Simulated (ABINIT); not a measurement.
# PbI2 (P-3m1): Bethe-Salpeter spectra with ABINIT, part 3 of 3

Aim: the absorption spectrum of PbI2 (P-3m1) with electron-hole interaction, and what each part of the kernel does.

ABINIT 10.8.3; PBE and many-body steps on it, plane waves. Known limits of the many-body steps: not at the basis limit; no spin-orbit coupling; coarse k mesh; bindings not settled in the k mesh.

So far. Step 12 (Empty states on the mesh, 6×6×4 mesh, 51 bands): On this mesh the gap is 2.367 eV.

## (14) Window without empty bands

Level of this step: Bethe-Salpeter equation on PBE with a scissors shift, plane waves, norm-conserving pseudopotentials (ABINIT).

The input, run.abi:

```
acell 3*1.0 Angstrom
rprim 
  4.554999999978 0.000000000005 0.000000000000
  -2.277499999993 3.944745714217 0.000000000000
  0.000000000000 0.000000000000 6.977000000000
ntypat 2
znucl 82 53
natom 3
typat 1 2 2
xred 
  0.000000000000 0.000000000000 0.000000000000
  0.333333333333 0.666666666667 0.265000000000
  0.666666666667 0.333333333333 0.735000000000
pp_dirpath "pseudos"
pseudos "Pb.upf, I.upf"
ecut 34
ngkpt 3 3 2
nshiftk 1
shiftk 0 0 0
kptopt 1
chksymbreak 0
istwfk *1
occopt 1
irdwfk 1
optdriver 99
bs_calctype 1
mbpt_sciss 0.753 eV
bs_loband 31
nband 36
bs_exchange_term 1
bs_coulomb_term 11
bs_coupling 0
bs_algorithm 1
bs_freq_mesh 0 6 0.05 eV
zcut 0.15 eV
ecuteps 3.6
ecutwfn 17
inclvkb 2
irdscr 1
indata_prefix "in"
outdata_prefix "out"
tmpdata_prefix "tmp"
```

Started as:

```bash
$ OMP_NUM_THREADS=1 mpirun -n 8 abinit run.abi > log
```

Numbers of over 12 decimals in the logs are rounded to 6 here.

The log of the run:

```text
.Version 10.8.3 of ABINIT. v10.8.2 released Aug 2026.

 Symmetries : space group P-3 m 1 (#164); Bravais hP (primitive hexag.)
================================================================================
 Values of the parameters that define the memory need of the present run
     intxc =       0    ionmov =       0      iscf =       7    lmnmax =       8
     lnmax =       8     mgfft =      50  mpssoang =       4    mqgrid =    3001
     natom =       3  nloc_mem =       1    nspden =       1   nspinor =       1
    nsppol =       1      nsym =      12    n1xccc =    2501    ntypat =       2
    occopt =       1   xclevel =       2
-    mband =          36        mffmem =           1         mkmem =           1
       mpw =        2844          nfft =       51200          nkpt =           6
================================================================================
  Rough estimation (10% accuracy) of disk space for files :
================================================================================

--------------------------------------------------------------------------------
------------- Echo of variables that govern the present computation ------------
--------------------------------------------------------------------------------
 -outvars: echo values of preprocessed input variables --------
            acell      1.8897261259E+00  1.8897261259E+00  1.8897261259E+00 Bohr

     bs_algorithm           1
     bs_freq_mesh      0.00000000E+00  2.20495933E-01  1.83746611E-03 Hartree
        bs_loband          31
      chksymbreak           0
             ecut      1.70000000E+01 Hartree
          ecuteps      3.60000000E+00 Hartree
          ecutwfn      1.70000000E+01 Hartree
-          fftalg         312
           irdscr           1
[...]
12 -101130 3 -1 1692                          pspcod,pspxc,lmax,lloc,mmax
     nproj     2     2     2     1
  pspatm : epsatm=   27.21822286
         --- l  ekb(1:nproj) -->
[...]
3    9.337611
 pspatm: atomic psp has been read  and splines computed

- I Generated using ONCVPSP code by D. R. Hamann
- 53.00000  25.00000  220131                  znucl, zion, pspdat
12 -101130 3 -1 1188                          pspcod,pspxc,lmax,lloc,mmax
     nproj     2     2     2     2
  pspatm : epsatm=   25.72445091
         --- l  ekb(1:nproj) -->
[...]
2   -2.777111   -0.780526
             3  -10.395300   -4.614706
 pspatm: atomic psp has been read  and splines computed

   5.66403298E+03                                ecore*ucvol(ha*bohr**3)
--------------------------------------------------------------------------------

 ==== K-mesh for the wavefunctions ====
 Number of points in the irreducible wedge :     6
 Reduced coordinates and weights :

     1)     0.00000000E+00  0.00000000E+00  0.00000000E+00       0.05556
     2)     3.33333333E-01  0.00000000E+00  0.00000000E+00       0.33333
     3)     3.33333333E-01  3.33333333E-01  0.00000000E+00       0.11111
[...]
Together with 12 symmetry operations and time-reversal symmetry
 yields    18 points in the full Brillouin Zone.

 ==== Q-mesh for the screening function ====
 Number of points in the irreducible wedge :     6
 Reduced coordinates and weights :

[...]
5)     3.33333333E-01  0.00000000E+00  5.00000000E-01       0.33333
     6)     3.33333333E-01  3.33333333E-01  5.00000000E-01       0.11111

 Together with 12 symmetry operations and time-reversal symmetry
 yields    18 points in the full Brillouin Zone.

--- !ERROR
message: |
    BSp%nbnds cannot be smaller than homo
    while BSp%nbnds = 36 and Dtset%nelect =    72.00

--- !ERROR
message: |
    BSp%nbnds cannot be smaller than homo
    while BSp%nbnds = 36 and Dtset%nelect =    72.00

--- from the log ---
BSp%nbnds cannot be smaller than homo
    while BSp%nbnds = 36 and Dtset%nelect =    72.00
```

It took 2 s on 8 MPI ranks of Arm Neoverse V2, shared host; peak memory 0.06 GiB.

The run stopped with an error after 2 s.

The program's words: BSp%nbnds cannot be smaller than homo while BSp%nbnds = 36 and Dtset%nelect =    72.00

The fault put into this input: window without empty bands.

## (15) The runs together

Times are wall times on 8 MPI ranks of Arm Neoverse V2, shared host, good to a factor of about two.

```
                           run   mesh  transitions  broadening (eV)  direct gap (eV)  lowest state (eV)  binding (eV)  mesh cell's term (eV)  tallest peak (eV)  height   time
                      excitons  3×3×2          648             0.15            2.987              2.556         0.431                  0.513               3.70    18.4   11 s
    triplet (no exchange term)  3×3×2          324             0.15            2.987              2.474         0.513                  0.513                  -       -  5.6 s
           beyond Tamm-Dancoff  3×3×2          324             0.15            2.987              2.550         0.437                  0.513               3.70    17.7  8.2 s
               model screening  3×3×2          648             0.15            2.987                  -             -                  0.521               3.75    16.1   11 s
        shifted k mesh (3×3×2)  3×3×2          648             0.15            3.378                  -             -                  0.521               3.65    14.0   13 s
denser, shifted k mesh (6×6×4)  6×6×4         5184             0.15            3.120                  -             -                  0.261               3.85    16.9  5 min
```

## (16) What came out

| Item | Value |
| --- | --- |
| excitons | lowest state 2.556 eV (not settled in the k mesh) |
| triplet (no exchange term) | lowest state 2.474 eV (not settled in the k mesh) |
| beyond Tamm-Dancoff | lowest state 2.550 eV (not settled in the k mesh) |
| model screening | tallest peak 3.8 eV |
| shifted k mesh (3×3×2) | tallest peak 3.6 eV |
| denser, shifted k mesh (6×6×4) | tallest peak 3.9 eV |

In words: On the 3×3×2 mesh the lowest exciton lies at 2.556 eV, 0.431 eV below the direct gap; one cell of the mesh carries a screened Coulomb term of 0.51 eV by a cubic estimate, rough for this lattice, so this binding is not shown settled. Triplet (no exchange term), against «excitons (3×3×2)»: the lowest state moves by −0.081 eV (keys changed: nband, bs_exchange_term and bs_freq_mesh). Triplets are dark. Beyond Tamm-Dancoff, against «excitons (3×3×2)»: the lowest state stays within 0.01 eV (keys changed: nband, bs_coupling and bs_freq_mesh). Model screening, against «excitons (3×3×2)»: the tallest peak goes from 3.70 eV to 3.75 eV (keys changed: bs_coulomb_term, bs_algorithm, irdscr, mdf_epsinf, irdden, bs_haydock_niter and bs_haydock_tol). Shifted k mesh (3×3×2), against «model screening (3×3×2)»: the tallest peak goes from 3.75 eV to 3.65 eV (keys changed: shiftk, kptopt and ecuteps). Denser, shifted k mesh (6×6×4), against «shifted k mesh (3×3×2)»: the tallest peak goes from 3.65 eV to 3.85 eV (keys changed: ngkpt). For «beyond Tamm-Dancoff» the program prints the energy to 0.01 eV alone, so further digits and smaller shifts mean nothing. A rigid shift treats all transitions alike. In the G0W0 table the openings from the upper filled bands to the empty bands at the same k run from +0.75 to +1.19 eV (median +1.10), where the shift is +0.75 eV, so peaks stand off by such differences. Lines within a few meV of each other can be one level split by numerical noise, or distinct levels. Screening is static and electronic alone, and only transitions inside the band window count. The 3×3×2 mesh is coarse for this cell, which bears on the long-range parts of exchange and screening. Where an edge is built on 6p states of lead, bismuth or thallium, scalar-relativistic gaps usually stand too wide, by a few tenths to over one eV. The many-body steps are scalar-relativistic: spin-orbit coupling is not in them.

[Paths, hosts, dates, memory and timing lines, banners, echoed tables and standing remarks are left out of the program output.]

[Logs are printed without paths, hosts, clocks, repeated set-up lines and the standing remarks that a program may print on its own settings, such as how far it seeks lower states.]

[Runs of the session that timed out or met a known fault of the program may be left out.]

[Hosts, paths, dates, database ids (printed as entryN), source tags and the programs' standing remarks are cut or masked in the printed files.]

[G0W0 gaps are taken among the corrected bands and points alone; a level outside them can change the order at an edge.]

[Where the unnamed code stands beside ABINIT at settings called matched, ABINIT's density can come from a denser mesh and the files from another edition; pairs whose starting gaps differed by over 0.03 eV were left out, so agreement reads better than it is.]
